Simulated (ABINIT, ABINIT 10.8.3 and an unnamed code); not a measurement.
# Do two plane-wave codes agree on AlHO2 (Pnnm)?

At matched settings, how closely do two programs agree for AlHO2 (Pnnm)?

Calculated with ABINIT 10.8.3 and the unnamed code; LDA and many-body steps on it, plane waves.

### Step 1. Starting point

The structure is orthorhombic, space group Pnnm (No. 58). The conventional cell has a = 4.186 Å, b = 4.734 Å, c = 2.863 Å, α = 90.00°, β = 90.00°, γ = 90.00°. Al has 6 O at 1.93 to 1.96 Å nearest. H has 2 O at 1.21 Å nearest. Nearest to O lie 1 H at 1.21 Å and 3 Al at 1.93 to 1.96 Å. Farther neighbours and most contacts between anions are not listed.

The cell and positions are those that the Materials Project relaxed with its own functionals (PBE, PBE+U or r2SCAN), kept fixed.

### Step 2. Empty states on the mesh, 2×2×4 mesh, 116 bands

This step: ABINIT 10.8.3; DFT, LDA, plane waves, norm-conserving pseudopotentials.

The sums over transitions need many empty states on a uniform mesh; this step solves for them.

Contents of run.abi:

```
acell 3*1.0 Angstrom
rprim 
  4.186247000000 0.000000000000 0.000000000000
  0.000000000000 4.734166000000 0.000000000000
  0.000000000000 0.000000000000 2.862746000000
ntypat 3
znucl 13 1 8
natom 8
typat 1 1 2 2 3 3 3 3
xred 
  0.500000000000 0.500000000000 0.500000000000
  0.000000000000 -0.000000000000 0.000000000000
  0.500000000000 -0.000000000000 0.500000000000
  0.000000000000 0.500000000000 0.000000000000
  0.739083000000 0.145168000000 0.500000000000
  0.260917000000 0.854832000000 0.500000000000
  0.760917000000 0.645168000000 0.000000000000
  0.239083000000 0.354832000000 0.000000000000
pp_dirpath "pseudos"
pseudos "Al.upf, H.upf, O.upf"
ecut 36
ngkpt 2 2 4
nshiftk 1
shiftk 0 0 0
kptopt 1
chksymbreak 0
irdden 1
istwfk *1
nband 116
prtvol 0
optdriver 6
gwr_task "HDIAGO"
paral_kgb 0
occopt 1
indata_prefix "in"
outdata_prefix "out"
tmpdata_prefix "tmp"
```

Command:

```console
$ OMP_NUM_THREADS=1 mpirun -n 4 abinit run.abi > log
```

The program printed:

```text
.Version 10.8.3 of ABINIT. v10.8.2 released Aug 2026.

 Symmetries : space group Pn n m (# 58); Bravais oP (primitive ortho.)
[... echo of the input left out ...]
== DATASET  1 ==================================================================
-   mpi_nproc: 4, omp_nthreads: 1 (-1 if OMP is not activated)

--- !DatasetInfo
iteration_state: {dtset: 1, }
dimensions: {natom: 8, nkpt: 12, mband: 116, nsppol: 1, nspinor: 1, nspden: 1, mpw: 3976, }
cutoff_energies: {ecut:  36.0, pawecutdg:  -1.0, }
[...]
Direct band gap semiconductor
 Fundamental gap:     5.900 (eV)
   VBM:     4.444 (eV) at k: [ 0.0000E+00,  0.0000E+00,  0.0000E+00]
   CBM:    10.344 (eV) at k: [ 0.0000E+00,  0.0000E+00,  0.0000E+00]
 Direct gap:         5.900 (eV) at k: [ 0.0000E+00,  0.0000E+00,  0.0000E+00]

== END DATASET(S) ==============================================================
================================================================================

 -outvars: echo values of variables after computation  --------
           etotal      0.0000000000E+00
            nband         116
             nkpt          12
          spgroup          58
 [... the other variables as echoed above ...]

 Calculation completed.
```

The job ended after 2 min (4 MPI ranks of Arm Neoverse V2, shared host; peak memory 3.6 GiB; 7.8 min of CPU time).

Numbers from this step:

```yaml
gap: 5.900 eV
k_of_the_valence_top: 0, 0, 0
k_of_the_conduction_bottom: 0, 0, 0
least_direct_gap: 5.900 eV
k_points_computed: 12
lowest_point_of_the_top_converged_band_above_the_valence_top: 69.2230 eV
```

On this mesh the gap is 5.900 eV.

The density comes from a self-consistent run that is not shown.

### Step 3. Screening, 2×2×4 mesh, 53 bands, screening to 114.3 eV

The RPA dielectric matrix is built and inverted for each q.

This step: RPA screening on LDA, plane waves, norm-conserving pseudopotentials.

Edit run.abi of step 2 so:

```diff
@@ -26,10 +26,11 @@
 chksymbreak 0
-irdden 1
 istwfk *1
-nband 116
-prtvol 0
-optdriver 6
-gwr_task "HDIAGO"
-paral_kgb 0
 occopt 1
+irdwfk 1
+optdriver 3
+nband 53
+ecuteps 4.2
+inclvkb 2
+awtr 1
+symchi 1
 indata_prefix "in"
```

The program printed:

```text
.Version 10.8.3 of ABINIT. v10.8.2 released Aug 2026.

 Symmetries : space group Pn n m (# 58); Bravais oP (primitive ortho.)
[... echo of the input left out ...]
== DATASET  1 ==================================================================
-   mpi_nproc: 4, omp_nthreads: 1 (-1 if OMP is not activated)

--- !DatasetInfo
iteration_state: {dtset: 1, }
dimensions: {natom: 8, nkpt: 12, mband: 53, nsppol: 1, nspinor: 1, nspden: 1, mpw: 3976, }
cutoff_energies: {ecut:  36.0, pawecutdg:  -1.0, }
electrons: {nelect:   3.20000000E+01, charge:   0.00000000E+00, occopt:   1.00000000E+00, tsmear:   1.00000000E-02, }

 SCREENING: Calculation of the susceptibility and dielectric matrices

 Based on a program developped by R.W. Godby, V. Olevano, G. Onida, and L. Reining.
 Incorporated in ABINIT by V. Olevano, G.-M. Rignanese, and M. Torrent.
.Using double precision arithmetic ; gwpc =  8

[... cell and pseudopotentials left out ...]
--------------------------------------------------------------------------------

 ==== K-mesh for the wavefunctions ====
 Number of points in the irreducible wedge :    12
[... list of points left out ...]
 Together with  8 symmetry operations and time-reversal symmetry
 yields    16 points in the full Brillouin Zone.

 ==== Q-mesh for the screening function ====
 Number of points in the irreducible wedge :    12
[... list of points left out ...]
 Together with  8 symmetry operations and time-reversal symmetry
 yields    16 points in the full Brillouin Zone.

 setmesh: FFT mesh size selected  =    30x   36x   20
          total number of points  =        21600

 vcoul_init : cutoff-mode = AUXILIARY_FUNCTION
 q-points for optical limit:   1
     1)      0.000010    0.000020    0.000030

- screening: taking advantage of time-reversal symmetry
- Maximum band index for partially occupied states nbvw = 16
- Remaining bands to be divided among processors   nbcw = 37
- Number of bands treated by each node ~9

 Number of electrons calculated from density =   32.0000; Expected =   32.0000
 average of density, n =  0.083580
 r_s =    1.4188
 omega_plasma =   27.8873 [eV]

 calculating chi0 at frequencies [eV] :
  1    0.000000E+00    0.000000E+00
  2    0.000000E+00    2.788732E+01

--------------------------------------------------------------------------------
  q-point number  1        q = ( 0.000000, 0.000000, 0.000000) [r.l.u.]
--------------------------------------------------------------------------------
[... chi0 elements left out ...]
 For q-point:  0.000010 0.000020 0.000030
  dielectric constant =   3.0618
  dielectric constant without local fields =   3.2675

  Average fulfillment of the sum rule on Im[epsilon] for q-point    1 :     39.00  [%]
[... wings left out ...]
  q-point number  2        q = ( 0.500000, 0.000000, 0.000000) [r.l.u.]
--------------------------------------------------------------------------------
[... chi0 elements left out ...]
  Average fulfillment of the sum rule on Im[epsilon] for q-point    2 :     51.30  [%]

 [... 10 further q-points ...]
```

The job ended after 13 s (4 MPI ranks; peak memory 0.91 GiB; 53 s of CPU time).

This step gave:

```yaml
eps_infinity_with_local_fields_on_this_mesh_along_the_program_s_q_direction: 3.062
the_same_without_local_fields: 3.268
plasma_frequency: 27.89 eV
plane_waves_in_the_screening_matrix: 163
```

Local fields lower ε∞ by 6 %. On a Γ-centred mesh this coarse the value itself is usually too large, while a short band sum pulls it down.

### Step 4. ABINIT, norm-conserving, Godby-Needs plasmon pole

The self-energy is evaluated for the states that the input lists, and the levels follow from it, in one-shot runs by the linearised quasiparticle equation.

This step: G0W0 on LDA, plane waves, norm-conserving pseudopotentials.

Edit run.abi of step 3 so:

```diff
@@ -29,8 +29,15 @@
 irdwfk 1
-optdriver 3
+optdriver 4
 nband 53
+gwcalctyp 0
+ecutsigx 36
+symsigma 1
+nkptgw 1
+kptgw 
+  0.0000000000 0.0000000000 0.0000000000
+bdgw 
+  15 18
 ecuteps 4.2
-inclvkb 2
-awtr 1
-symchi 1
+irdscr 1
+ppmodel 1
 indata_prefix "in"
```

The program printed:

```text
.Version 10.8.3 of ABINIT. v10.8.2 released Aug 2026.

 Symmetries : space group Pn n m (# 58); Bravais oP (primitive ortho.)
[... echo of the input left out ...]
== DATASET  1 ==================================================================
-   mpi_nproc: 4, omp_nthreads: 1 (-1 if OMP is not activated)

--- !DatasetInfo
iteration_state: {dtset: 1, }
dimensions: {natom: 8, nkpt: 12, mband: 53, nsppol: 1, nspinor: 1, nspden: 1, mpw: 3976, }
cutoff_energies: {ecut:  36.0, pawecutdg:  -1.0, }
electrons: {nelect:   3.20000000E+01, charge:   0.00000000E+00, occopt:   1.00000000E+00, tsmear:   1.00000000E-02, }

 SIGMA: Calculation of the GW corrections

 Based on a program developped by R.W. Godby, V. Olevano, G. Onida, and L. Reining.
 Incorporated in ABINIT by V. Olevano, G.-M. Rignanese, and M. Torrent.
.Using double precision arithmetic ; gwpc =  8

[... cell and pseudopotentials left out ...]
--------------------------------------------------------------------------------

 ==== K-mesh for the wavefunctions ====
 Number of points in the irreducible wedge :    12
[... list of points left out ...]
 Together with  8 symmetry operations and time-reversal symmetry
 yields    16 points in the full Brillouin Zone.

 ==== Q-mesh for screening function ====
 Number of points in the irreducible wedge :    12
[... list of points left out ...]
 Together with  8 symmetry operations and time-reversal symmetry
 yields    16 points in the full Brillouin Zone.

 vcoul_init : cutoff-mode = AUXILIARY_FUNCTION
 q-points for optical limit:   1
     1)      0.000010    0.000020    0.000030
 setmesh: FFT mesh size selected  =    48x   54x   32
          total number of points  =        82944

 Number of electrons calculated from density =   32.0000; Expected =   32.0000
 average of density, n =  0.083580
 r_s =    1.4188
 omega_plasma =   27.8873 [eV]

 === KS Band Gaps ===
  >>>> For spin  1
   Minimum direct gap =   5.9000 [eV], located at k-point      :   0.0000  0.0000  0.0000
   Fundamental gap    =   5.9000 [eV], Top of valence bands at :   0.0000  0.0000  0.0000
                                       Bottom of conduction at :   0.0000  0.0000  0.0000
 SIGMA fundamental parameters:
 PLASMON POLE MODEL  1
 number of plane-waves for SigmaX                 3947
 number of plane-waves for SigmaC and W            163
 number of plane-waves for wavefunctions          3947
 number of bands                                    53
 number of independent spin polarizations            1
 number of spinorial components                      1
 number of k-points in IBZ                          12
 number of q-points in IBZ                          12
 number of symmetry operations                       8
 number of k-points in BZ                           16
 number of q-points in BZ                           16
 number of frequencies for dSigma/dE                 9
 frequency step for dSigma/dE [eV]                0.25
 number of omega for Sigma on real axis              0
 max omega for Sigma on real axis  [eV]           0.00
 zcut for avoiding poles [eV]                     0.10

 EPSILON^-1 parameters (SCR file):
 dimension of the eps^-1 matrix on file            163
 dimension of the eps^-1 matrix used               163
 number of plane-waves for wavefunctions          3947
 number of bands                                    53
 number of q-points in IBZ                          12
 number of frequencies                               2
 number of real frequencies                          1
 number of imag frequencies                          1

 matrix elements of self-energy operator (all in [eV])

 Perturbative Calculation

--- !SelfEnergy_ee
iteration_state: {dtset: 1, }
kpoint     : [   0.000,    0.000,    0.000, ]
spin       : 1
KS_gap     :    5.900
QP_gap     :    8.306
Delta_QP_KS:    2.406
data: !SigmaeeData |
     Band     E0 <VxcDFT>   SigX SigC(E0)      Z dSigC/dE  Sig(E)    E-E0       E
       15   4.397 -20.446 -25.821   4.590   0.818  -0.222 -21.088  -0.643   3.755
       16   4.444 -20.694 -25.955   4.513   0.819  -0.220 -21.307  -0.613   3.831
       17  10.344 -14.137  -8.926  -3.112   0.855  -0.170 -12.343   1.794  12.138
       18  13.181 -10.275  -4.623  -3.403   0.871  -0.148  -8.315   1.960  15.141

== END DATASET(S) ==============================================================
================================================================================

 -outvars: echo values of variables after computation  --------
           etotal      0.0000000000E+00
            nband          53
             nkpt          12
          spgroup          58
 [... the other variables as echoed above ...]

 Calculation completed.
```

It took 3.2 s on 4 MPI ranks; peak memory 0.59 GiB; 12 s of CPU time.

Numbers from this step:

* G0W0 gap on the points computed: 8.307 eV
* starting gap on the mesh: 5.900 eV
* k of the valence top: 0, 0, 0
* k of the conduction bottom: 0, 0, 0
* Z at the valence top: 0.819
* Z at the conduction bottom: 0.855
* least direct G0W0 gap on the computed points: 8.307 eV

The gap on the mesh goes from 5.90 eV to 8.31 eV, a correction of +2.41 eV.

### Step 5. Screening, 2×2×4 mesh, 53 bands, screening to 114.3 eV

This step: RPA screening on LDA, plane waves, norm-conserving pseudopotentials.

Edit run.abi of step 4 so:

```diff
@@ -29,15 +29,14 @@
 irdwfk 1
-optdriver 4
+optdriver 3
 nband 53
-gwcalctyp 0
-ecutsigx 36
-symsigma 1
-nkptgw 1
-kptgw 
-  0.0000000000 0.0000000000 0.0000000000
-bdgw 
-  15 18
 ecuteps 4.2
-irdscr 1
-ppmodel 1
+inclvkb 2
+awtr 1
+symchi 1
+gwcalctyp 2
+nfreqre 16
+freqremax 40 eV
+nfreqim 8
+spmeth 1
+nomegasf 120
 indata_prefix "in"
```

The program printed:

```text
.Version 10.8.3 of ABINIT. v10.8.2 released Aug 2026.

 Symmetries : space group Pn n m (# 58); Bravais oP (primitive ortho.)
[... echo of the input left out ...]
== DATASET  1 ==================================================================
-   mpi_nproc: 4, omp_nthreads: 1 (-1 if OMP is not activated)

--- !DatasetInfo
iteration_state: {dtset: 1, }
dimensions: {natom: 8, nkpt: 12, mband: 53, nsppol: 1, nspinor: 1, nspden: 1, mpw: 3976, }
cutoff_energies: {ecut:  36.0, pawecutdg:  -1.0, }
electrons: {nelect:   3.20000000E+01, charge:   0.00000000E+00, occopt:   1.00000000E+00, tsmear:   1.00000000E-02, }

 SCREENING: Calculation of the susceptibility and dielectric matrices

 Based on a program developped by R.W. Godby, V. Olevano, G. Onida, and L. Reining.
 Incorporated in ABINIT by V. Olevano, G.-M. Rignanese, and M. Torrent.
.Using double precision arithmetic ; gwpc =  8

[... cell and pseudopotentials left out ...]
--------------------------------------------------------------------------------

 ==== K-mesh for the wavefunctions ====
 Number of points in the irreducible wedge :    12
[... list of points left out ...]
 Together with  8 symmetry operations and time-reversal symmetry
 yields    16 points in the full Brillouin Zone.

 ==== Q-mesh for the screening function ====
 Number of points in the irreducible wedge :    12
[... list of points left out ...]
 Together with  8 symmetry operations and time-reversal symmetry
 yields    16 points in the full Brillouin Zone.

 setmesh: FFT mesh size selected  =    30x   36x   20
          total number of points  =        21600

 vcoul_init : cutoff-mode = AUXILIARY_FUNCTION
 q-points for optical limit:   1
     1)      0.000010    0.000020    0.000030

- screening: taking advantage of time-reversal symmetry
- Maximum band index for partially occupied states nbvw = 16
- Remaining bands to be divided among processors   nbcw = 37
- Number of bands treated by each node ~9

 Number of electrons calculated from density =   32.0000; Expected =   32.0000
 average of density, n =  0.083580
 r_s =    1.4188
 omega_plasma =   27.8873 [eV]

 calculating chi0 at frequencies [eV] :
  1    0.000000E+00    0.000000E+00
  2    2.666667E+00    0.000000E+00
  3    5.333333E+00    0.000000E+00
[...]
23    0.000000E+00    7.102414E+01
 24    0.000000E+00    1.000028E+02

--------------------------------------------------------------------------------
  q-point number  1        q = ( 0.000000, 0.000000, 0.000000) [r.l.u.]
--------------------------------------------------------------------------------
[... chi0 elements left out ...]
  [... further frequencies ...]

 No. of calculated frequencies >  15, stop printing
 For q-point:  0.000010 0.000020 0.000030
  dielectric constant =   3.0640
  dielectric constant without local fields =   3.2699

  Average fulfillment of the sum rule on Im[epsilon] for q-point    1 :     39.00  [%]
[... wings left out ...]
  q-point number  2        q = ( 0.500000, 0.000000, 0.000000) [r.l.u.]
--------------------------------------------------------------------------------
[... chi0 elements left out ...]
  [... further frequencies ...]

 No. of calculated frequencies >  15, stop printing
  Average fulfillment of the sum rule on Im[epsilon] for q-point    2 :     51.30  [%]

 [... 10 further q-points ...]
```

Run time: 16 s. Hardware: 4 MPI ranks; peak memory 1.1 GiB.

Numbers from this step:

```
ε∞ with local fields, on this mesh, along the program's q direction : 3.064
the same without local fields                                       : 3.270
plasma frequency                                                    : 27.89 eV
plane waves in the screening matrix                                 : 163
```

(Continued in part 2 of 2.)

[Paths, hosts, dates, memory and timing lines, banners, echoed tables and standing remarks are left out of the program output.]

[Logs are printed without paths, hosts, clocks, repeated set-up lines and the standing remarks that a program may print on its own settings, such as how far it seeks lower states.]

[Runs of the session that timed out or met a known fault of the program may be left out.]

[Hosts, paths, dates, database ids (printed as entryN), source tags and the programs' standing remarks are cut or masked in the printed files.]

[G0W0 gaps are taken among the corrected bands and points alone; a level outside them can change the order at an edge.]

[Where the unnamed code stands beside ABINIT at settings called matched, ABINIT's density can come from a denser mesh and the files from another edition; pairs whose starting gaps differed by over 0.03 eV were left out, so agreement reads better than it is.]
